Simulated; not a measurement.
## The g tensor of La2NiO4, calculated

Aim: the g tensor that the resonance of La2NiO4 should show and the anisotropy of its spins, with the hyperfine coupling at the magnetic ion.

Main program and level: unnamed code; DFT, PBE+U, plane-wave PAW, PAW set soft_2, collinear spin, scalar-relativistic.

### Step 1. Set-up

The structure is tetragonal, space group I4/mmm (No. 139). Conventional cell: a = 3.876 Å, b = 3.876 Å, c = 12.683 Å, α = 90.00°, β = 90.00°, γ = 90.00°. La has 9 O at 2.32 to 2.79 Å nearest. Ni has 6 O at 1.94 to 2.28 Å nearest. Nearest to O lie 1 Ni at 2.28 Å and 5 La at 2.32 to 2.79 Å. Nearest to O lie 2 Ni at 1.94 Å and 4 La at 2.61 Å. Farther neighbours and most contacts between anions are not listed.

The structure is an entry of the Crystallography Open Database.

The primitive cell that is run holds one Ni ion, whose images are parallel to it.

### Step 2. Spin density and spin-orbit coupling

One collinear run gives the spin density, also at the nuclei; a second pass then couples the two spin channels by spin-orbit coupling for several directions of the moment, which gives orbital moments and direction energies. U = 5 eV on Ni is meant to offset the tendency of semilocal functionals to spread the spin.

The input, input.yaml:

```yaml
crystal:
  lattice:
    - [-1.938, 1.938, 6.3415]
    - [1.938, -1.938, 6.3415]
    - [1.938, 1.938, -6.3415]
  atoms:
    - { symbol: La, position: [0.6375, 0.6375, 0.0] }
    - { symbol: La, position: [0.3625, 0.3625, 0.0] }
    - { symbol: Ni, position: [0.0, 0.0, 0.0], spin: 2.0 }
    - { symbol: O, position: [0.8203, 0.8203, 0.0] }
    - { symbol: O, position: [0.1797, 0.1797, 0.0] }
    - { symbol: O, position: [0.0, 0.5, 0.5] }
    - { symbol: O, position: [0.5, 0.0, 0.5] }
magnetization:
  spin_polarized: true
kpoints:
  mp_grid: { grid: [7, 7, 7] }
scf:
  lower_state_search: "off"
  occupations: { method: fermi_dirac, width: 0.01 }
hamiltonian:
  xc: pbe
  hubbard: [{ species: Ni, l: d, u_eff: 5 }]
output:
  efg:
    contact_densities: true
    quadrupole_moments_barn: { La: 0.206, Ni: 0.162, O: -0.02558 }
  forces: true
  eigenstates:
    nscf_kmesh: { grid: [7, 7, 7] }
    top_band: c52
    magnetocrystalline_anisotropy:
      directions:
# [... lines on directions and stored grids left out ...]
```

Launch:

```bash
> dft run input.yaml --threads 2 --pin off --max-ram 5120MiB --backend cpu --events-out ev --progress --plain --runs-dir out
```

Numbers of over 12 decimals in the logs are rounded to 6 here.

The log of the run:

```text
basis.fft_grid_basis auto: the FFT boxes are laid along the combinations [[1, -1, 0], [0, 1, 0], [1, 0, 1]] of the cell's own vectors, 5.481, 6.908 and 3.876 Å long. The dense box has 40×48×27 points. Along the cell's own vectors, as sized, it would have 48×48×48, 2.13 times as many. Of the 16 symmetry operations that the crystal satisfies within crystal.symmetry.tolerance (time reversal apart; of a slab, those that  [...]
[...]
La: output.efg is read without spin–orbit coupling, which moves field gradients at and beside such atoms by some per cent and up to a factor of two; PAW files take it under magnetization.noncollinear and magnetization.spin_orbit
Engine: dft, aarch64-unknown-linux-gnu
Pseudopotentials: kind: paw
Pseudopotential: La, paw, valence charge 11, recommended cutoff 420 eV (normal), La.paw
Pseudopotential: Ni, paw, valence charge 18, recommended cutoff 420 eV (normal), Ni.paw
Pseudopotential: O, paw, valence charge 6, recommended cutoff 420 eV (normal), O.paw
Functional definition: PBE
  parameter kappa = 0.804
  parameter beta = 0.066725
  exchange = pbe_x(kappa = kappa, mu = beta*pi^2/3)
  correlation = pbe_c(beta = beta)
Crystal: 7 atoms, lattice volume = 95.271 Å³
Basis set: ecut = 420 eV, 1905 PW (Γ), FFT grids on a1−a2, a2, a1+a3, exchange–correlation on 80×96×54 points (8 copies of the dense FFT grid, shifted against one another)
Bands: 40, of which v1, the nominal top of the filled ones, is band 32 counted from 1 (31 counted from 0)
Symmetry: 16 space group operations
Space group: I4/mmm (ITA 139), of the structure as read, at distance tolerance 4.6e-5 Å
Magnetic group: BNS 139.531 (UNI 1191), of the structure as read, at distance tolerance 4.6e-5 Å
k-points: 40 of 343
Non-local potential: La, projectors of the file, l = 0: 3, l = 1: 2, l = 2: 2, l = 3: 3
Non-local potential: Ni, projectors of the file, l = 0: 3, l = 1: 2, l = 2: 3, l = 3: 1
Non-local potential: O, projectors of the file, l = 0: 2, l = 1: 2, l = 2: 1
PAW form: soft (Blöchl's): semilocal exchange-correlation on the pseudo side does not see the compensation charge
PAW one-centre angular grid: La, 590 points (default); XC on 64 Gauss nodes
PAW one-centre angular grid: Ni, 590 points (default); XC on 64 Gauss nodes
PAW one-centre angular grid: O, 110 points (default); XC on 64 Gauss nodes
Initial density: superposition of atomic densities (chi_scale 0.1, normalization cell, long waves kept (reshape's long-wave potential 0.05 eV rms))
Starting moments: Σ|m| = 2 μB on 1 of 7 sites
Initial wavefunctions: pseudopotential atomic-orbital guess
Functional: x = pbe(κ = 0.804, μ = 0.219515), c = pbe(β = 0.066725)
SCF iter   1: F=—  HF=-20616.587957 eV  |F-HF|=—  |Δ(HF+E_count)|=         —  Δρ=1.38e-1 (↑4.18e-2 ↓1.38e-1)  dr2=1.84e1  dr2_m=3.39e0  M=0.908 μB ∫|m|=0.926 μB  β_m=0.30  ethr=3.10e-3  ⟨swp⟩=4.3  Hψ=10953  notcnv=0
preconditioner: auto → Kerker (q_TF=auto, 2.553 Å⁻¹)  [metal: Δε(μ)=0.012 eV  Ē_g=10.289 eV  σ=0.010 eV  W_gap=0.27  n_scr=32 (ndim 8)  ℏωp=27.4 eV  f_vac=0.000  D(μ)=3.90/eV (n_scr^D=32)]
spin=Collinear: Kerker preconditioning applied to the charge; magnetization (m = ρ↑ − ρ↓) channel mixes plain (no charge-response kernel on spin).
SCF iter   2: F=—  HF=-20615.003964 eV  |F-HF|=—  |Δ(HF+E_count)|=    1.58e0  Δρ=3.85e-2 (↑3.85e-2 ↓3.31e-2)  dr2=1.14e0  dr2_m=6.05e-1  M=1.528 μB ∫|m|=1.632 μB  β_m=0.30  ethr=3.10e-3  ⟨swp⟩=3.8  Hψ=7555  notcnv=0  defer=179
Mixer restart at iter 2: flushing history
spin-set hold released at iteration 2 (the charge has settled, or the pull on large starting moments outlasts its swing): the magnetisation degrees of freedom join the quasi-Newton model from the next iteration; the mixer history was flushed
SCF iter   3: F=—  HF=-20615.443766 eV  |F-HF|=—  |Δ(HF+E_count)|=   4.40e-1  Δρ=2.66e-2 (↑1.58e-2 ↓2.66e-2)  dr2=5.42e-1  dr2_m=1.97e-1  M=1.836 μB ∫|m|=1.874 μB  β_m=0.52  ethr=1.77e-3  ⟨swp⟩=3.1  Hψ=6882  notcnv=0  defer=178
SCF iter   4: F=—  HF=-20616.409701 eV  |F-HF|=—  |Δ(HF+E_count)|=   9.66e-1  Δρ=1.97e-2 (↑9.31e-3 ↓1.97e-2)  dr2=5.53e-1  dr2_m=3.92e-2  M=1.932 μB ∫|m|=1.985 μB  β_m=0.59  ethr=8.48e-4  ⟨swp⟩=3.9  Hψ=5811  notcnv=0  defer=162
SCF iter   5: F=—  HF=-20616.544412 eV  |F-HF|=—  |Δ(HF+E_count)|=   1.35e-1  Δρ=5.99e-3 (↑5.99e-3 ↓3.98e-3)  dr2=5.22e-2  dr2_m=6.68e-3  M=1.999 μB ∫|m|=2.047 μB  β_m=0.65  ethr=8.48e-4  ⟨swp⟩=3.5  Hψ=6760  notcnv=0  defer=177
SCF iter   6: F=—  HF=-20616.534454 eV  |F-HF|=—  |Δ(HF+E_count)|=   9.96e-3  Δρ=3.51e-3 (↑1.87e-3 ↓3.51e-3)  dr2=2.90e-2  dr2_m=2.27e-3  M=1.998 μB ∫|m|=2.044 μB  β_m=0.70  ethr=8.15e-5  ⟨swp⟩=4.0  Hψ=6979  notcnv=0  defer=234
SCF iter   7: F=—  HF=-20616.533712 eV  |F-HF|=—  |Δ(HF+E_count)|=   7.42e-4  Δρ=1.32e-3 (↑1.18e-3 ↓1.32e-3)  dr2=5.01e-3  dr2_m=2.34e-5  M=2.000 μB ∫|m|=2.043 μB  β_m=0.78  ethr=4.53e-5  ⟨swp⟩=3.7  Hψ=5236  notcnv=0  defer=234
SCF iter   8: F=—  HF=-20616.534629 eV  |F-HF|=—  |Δ(HF+E_count)|=   9.17e-4  Δρ=9.71e-4 (↑5.05e-4 ↓9.71e-4)  dr2=1.52e-3  dr2_m=1.09e-4  M=2.000 μB ∫|m|=2.043 μB  β_m=0.82  ethr=7.82e-6  ⟨swp⟩=3.5  Hψ=5581  notcnv=0  defer=232
SCF iter   9: F=—  HF=-20616.534864 eV  |F-HF|=—  |Δ(HF+E_count)|=   2.34e-4  Δρ=4.03e-4 (↑1.40e-4 ↓4.03e-4)  dr2=4.07e-4  dr2_m=3.43e-5  M=2.000 μB ∫|m|=2.043 μB  β_m=0.90  ethr=2.38e-6  ⟨swp⟩=2.1  Hψ=4856  notcnv=0  defer=232
[...]
SCF iter  11: F=—  HF=-20616.534883 eV  |F-HF|=—  |Δ(HF+E_count)|=   4.59e-6  Δρ=1.27e-4 (↑1.27e-4 ↓1.25e-4)  dr2=9.80e-5  dr2_m=1.03e-7  M=2.000 μB ∫|m|=2.043 μB  β_m=0.79  ethr=2.53e-7  ⟨swp⟩=2.0  Hψ=5064  notcnv=0  defer=232
SCF iter  12: F=—  HF=-20616.534864 eV  |F-HF|=—  |Δ(HF+E_count)|=   1.87e-5  Δρ=3.04e-5 (↑2.84e-5 ↓3.04e-5)  dr2=7.86e-6  dr2_m=1.48e-7  M=2.000 μB ∫|m|=2.043 μB  β_m=0.89  ethr=1.53e-7  ⟨swp⟩=2.0  Hψ=4137  notcnv=0  defer=232
SCF iter  13: F=—  HF=-20616.534862 eV  |F-HF|=—  |Δ(HF+E_count)|=   1.74e-6  Δρ=8.71e-6 (↑8.71e-6 ↓7.62e-6)  dr2=3.15e-7  dr2_m=1.63e-8  M=2.000 μB ∫|m|=2.043 μB  β_m=0.95  ethr=1.23e-8  ⟨swp⟩=2.0  Hψ=4793  notcnv=0  defer=232
iter 14 met the thresholds in force, and the SCF goes on: an eigenvalue changes by 1.24 meV, over its tolerance of 0.50 meV (output.eigenvalues, Limitations)
SCF iter  14: F=-20616.534863 eV  HF=-20616.534863 eV  |F-HF|=2.30e-8  |Δ(HF+E_count)|=   8.60e-8  Δρ=4.64e-6 (↑3.48e-6 ↓4.64e-6)  dr2=5.56e-8  dr2_m=1.39e-9  M=2.000 μB ∫|m|=2.043 μB  β_m=0.97  ethr=1.56e-10  ⟨swp⟩=20.2  Hψ=27963  notcnv=0
iter 15 met the thresholds in force, and the SCF goes on: an eigenvalue changes by 1.36 meV, over its tolerance of 0.50 meV (output.eigenvalues, Limitations)
SCF iter  15: F=-20616.534863 eV  HF=-20616.534863 eV  |F-HF|=4.96e-8  |Δ(HF+E_count)|=   1.67e-8  Δρ=5.60e-6 (↑3.50e-6 ↓5.60e-6)  dr2=4.29e-8  dr2_m=1.43e-9  M=2.000 μB ∫|m|=2.043 μB  β_m=1.00  ethr=8.68e-11  ⟨swp⟩=6.8  Hψ=20822  notcnv=0
Mixer restart at iter 15: flushing history
SCF iter  16: F=-20616.534862 eV  HF=-20616.534863 eV  |F-HF|=4.92e-7  |Δ(HF+E_count)|=   1.04e-7  Δρ=1.48e-5 (↑1.10e-5 ↓1.48e-5)  dr2=4.40e-7  dr2_m=4.59e-9  M=2.000 μB ∫|m|=2.043 μB  β_m=1.00  ethr=6.71e-11  ⟨swp⟩=2.8  Hψ=5698  notcnv=0  κ⁻¹=1.0e0(r=1)
SCF iter  17: F=-20616.534863 eV  HF=-20616.534863 eV  |F-HF|=1.73e-9  |Δ(HF+E_count)|=   1.16e-7  Δρ=8.65e-7 (↑7.99e-7 ↓8.65e-7)  dr2=2.33e-9  dr2_m=5.25e-11  M=2.000 μB ∫|m|=2.043 μB  ethr=6.71e-11  ⟨swp⟩=6.7  Hψ=21633  notcnv=0
SCF 1 converged in 17 iterations: F = -20616.534863 eV  dr2 = 2.33e-9
  greatest PAW one-centre occupation: 1.002 electrons in one spin orbital (limit 2), on the Ni atom at site 2 (counted from 0), in its partial waves of l = 1
NSCF: frozen V_eff on 40 k-points
Magnetocrystalline anisotropy: 0 of 40 k-points coupled
Magnetocrystalline anisotropy: 40 of 40 k-points coupled
WARN: output.eigenstates.magnetocrystalline_anisotropy: its error can be most of it. The directions' energies differ by 1.86e-6 eV, and taking the induced magnetisation to first order in the spin–orbit coupling leaves an estimated error of 3.43e-5 eV. Compare self-consistent runs with magnetization.spin_orbit
SCF converged after 17 iterations
an eigenvalue changed by more than its tolerance at an iteration that met the thresholds in force, so the SCF went on 2 times, its first undamped step at iteration 15: the last check found none over its tolerance
Magnetization: 2.0000 μB (33.0000 up, 31.0000 down)
Absolute magnetization: 2.0428 μB (∫|ρ↑−ρ↓|, with the PAW one-centre terms)
Spin contamination: 0.0031 ħ² per cell (⟨S²⟩ above its minimum at these occupations)
Per-site moments (μB) at R_I (Å): [(0.00278709, 0.956362), (0.00278709, 0.956362), (1.638611, 0.799425), (0.049106, 0.940143), (0.049106, 0.94014322875), (0.080253, 0.799425), (0.080253, 0.799425)]
Free energy (F): -20616.534863 eV
Harris-Foulkes:  -20616.534863 eV  (|F-HF|=1.73e-9)
Internal energy: -20616.534860 eV  (E = F + TS)
E sigma→0 (E₀):  -20616.534861 eV
Entropy (-TS):   -0.000002 eV (-0.000 meV/atom)
Fermi energy:    13.705249 eV
[...]
--- Forces (eV/Å), atoms counted from 1 ---
  atom   1  La    -0.00000000    -0.00000000    -0.28469039
  atom   2  La     0.00000000    -0.00000000     0.28469039
  atom   3  Ni     0.00000000     0.00000000     0.00000000
  atom   4  O      0.00000000     0.00000000     0.06987752
  atom   5  O      0.00000000    -0.00000000    -0.06987752
  atom   6  O      0.00000000    -0.00000000    -0.00000000
  atom   7  O      0.00000000     0.00000000     0.00000000
  max |Σ_I F_I| component: 5.55e-17 eV/Å
--- PAW observables at the nuclei: V_zz in 10²¹ V/m², potentials from the cell's mean, atoms counted from 1 ---
[...]
atom   2  La V_zz =   -17.036557   η = 0.0000   by run symmetry: allowed   C_q = -84.8601 MHz
            electrostatic potential = -9878.429234 V   contact ρ = 2247067.132878 e/Å³   contact ρ_s (e/Å³): all electrons +0.078548, valence +0.088546
  atom   3  Ni V_zz =   +11.919910   η = 0.0000   by run symmetry: allowed   C_q = +46.6920 MHz
            electrostatic potential = -3572.863926 V   contact ρ = 130392.486632 e/Å³   contact ρ_s (e/Å³): all electrons -0.178386, valence +4.781935
  atom   4  O  V_zz =    -1.151817   η = 0.0000   by run symmetry: allowed   C_q = +0.7124 MHz
            electrostatic potential = -629.532323 V   contact ρ = 2158.204788 e/Å³   contact ρ_s (e/Å³): all electrons +0.331448, valence +0.399165
  atom   5  O  V_zz =    -1.151817   η = 0.0000   by run symmetry: allowed   C_q = +0.7124 MHz
            electrostatic potential = -629.532323 V   contact ρ = 2158.204788 e/Å³   contact ρ_s (e/Å³): all electrons +0.331448, valence +0.399165
  atom   6  O  V_zz =    +2.871660   η = 0.4546   by run symmetry: allowed   C_q = -1.7762 MHz
            electrostatic potential = -629.698437 V   contact ρ = 2156.571186 e/Å³   contact ρ_s (e/Å³): all electrons +1.052378, valence +1.156405
  atom   7  O  V_zz =    +2.871660   η = 0.4546   by run symmetry: allowed   C_q = -1.7762 MHz
            electrostatic potential = -629.698437 V   contact ρ = 2156.571186 e/Å³   contact ρ_s (e/Å³): all electrons +1.052378, valence +1.156405
--- Band table (eV; the first three rows and the last of 80) ---
[...]
Occupation matrices written to <dir>
```

It took 1.9 min on 2 threads of Arm Neoverse V2, shared host; peak memory 0.88 GiB.

The cell carries 2.00 μB, S = 1 on each ion. Ni (atom 3) has 6 O at 1.94 to 2.28 Å round it and 1.64 μB in its sphere.

Energies and orbital moments by direction:

```tsv
direction	energy (meV)	orbital moment (μB)	on atom 3 (μB)
[1 0 0]	0.0000	0.1527	0.1570
[0 1 0]	0.0000	0.1527	0.1570
[0 0 1]	0.0017	0.1145	0.1192
[1 1 0]	-0.0001	0.1527	0.1570
[1 0 1]	0.0007	0.1336	0.1381
[0 1 1]	0.0007	0.1336	0.1381
[1 1 1]	0.0004	0.1400	0.1444
```

With g(n) = 2.0023 + L(n)/S, L and S summed over the cell's ions (S = 1), fitted to a symmetric tensor and averaged over the point group, the principal values are:

```tsv
g	axis x	axis y	axis z
2.1168	0.00	0.00	1.00
2.1551	0.00	1.00	0.00
2.1551	1.00	0.00	0.00
```

The direction energies differ by no more than the pass's own estimate of its error, or it warns of them, so no D is read from them.

Isotropic hyperfine couplings from the spin density at the nuclei:

```tsv
atom	nucleus	atoms with this value	A_iso (MHz)
6	¹⁷O	2	-47.2
4	¹⁷O	2	-14.9
3	⁶¹Ni	1	5.3
1	¹³⁹La	2	3.7
```

The ion's own value rests on core polarisation and comes out too small in this program at this level.

### Step 3. Cost against result

No level is known beforehand to be right for these quantities, so the functional, U, numerical settings and the positions are varied. All functionals run on PAW datasets made for PBE. Left out: PBE, where the moment isn't a whole number. Also left out: r2SCAN, where the gap closes (under 0.06 eV), so that a single-ion reading fails.

Times are on 2 threads of Arm Neoverse V2, shared host.

```tsv
run	mesh	time	moment (μB)	g₁	g₂	g₃	A_iso ⁶¹Ni (MHz)	A_iso ¹⁷O (MHz)
PBE+U Ni 5 eV	7×7×7	1.9 min	2.00	2.1168	2.1551	2.1551	5.3	-47.2
PBE+U Ni 5 eV, relaxed positions	7×7×7	1.7 min	2.00	2.1168	2.1533	2.1533	6.9	-47.2
PBE+U Ni 5 eV, smearing 0.05 eV	7×7×7	99 s	2.00	2.1171	2.1553	2.1553	5.2	-47.3
HSE06	4×4×4	2.3 min	2.00	-	-	-	32.9	-51.8
```

### Step 4. Results

* spin: S = 1 on Ni (as for Ni²⁺ d⁸), 6 O at 1.94 to 2.28 Å
* g: ⊥ 2.1551, ∥ 2.1168
* A_iso on O, atom 6: -47.2 MHz (¹⁷O)
* A_iso on O, atom 4: -14.9 MHz (¹⁷O)
* A_iso on Ni, atom 3: 5.3 MHz (⁶¹Ni), unsettled: 5.2 to 32.9 over the runs
* A_iso on La, atom 1: 3.7 MHz (¹³⁹La)

What this shows: As a paramagnet of local spins, La2NiO4 has S = 1 on each ion and g = ⊥ 2.1551, ∥ 2.1168 (PBE+U Ni 5 eV); the run puts the contact coupling on Ni at 5 MHz. The shift is positive: in a shell more than half full the orbital moment adds to the spin. The run with smearing 0.05 eV moves g by 0.0003. The hybrid run has a coarser mesh, so its couplings may mix the effects of exchange and sampling. Relaxing the positions moves the mean g by -0.0012. Orbital moments are counted in the atomic spheres alone, and such calculations usually give late ions like this one too small a g shift. The contact coupling of a d ion comes from core polarisation, which the runs underestimate, at times by more than half, by the functional and perhaps by the program's treatment of the core; the orbital part of the hyperfine coupling isn't included. Contact couplings are scalar-relativistic, without spin-orbit terms, which matters on the heavy nuclei. The parallel pattern is a device, not a claim about the crystal's order. In it the couplings also hold the fields sent by neighbouring ions, which cancel in part in other patterns, so they aren't those of a dilute ion.

[Logs are printed without paths, hosts, clocks, repeated set-up lines and the standing remarks that a program may print on its own settings, such as how far it seeks lower states.]

[Hosts, paths, dates, database ids (printed as entryN), source tags and the programs' standing remarks are cut or masked in the printed files.]

[A later check with an all-electron program, on Mn²⁺ in one crystal, gave about the same coupling, so for Mn the shortfall against experiment is probably not the program's treatment of the core; other ions were not checked so.]
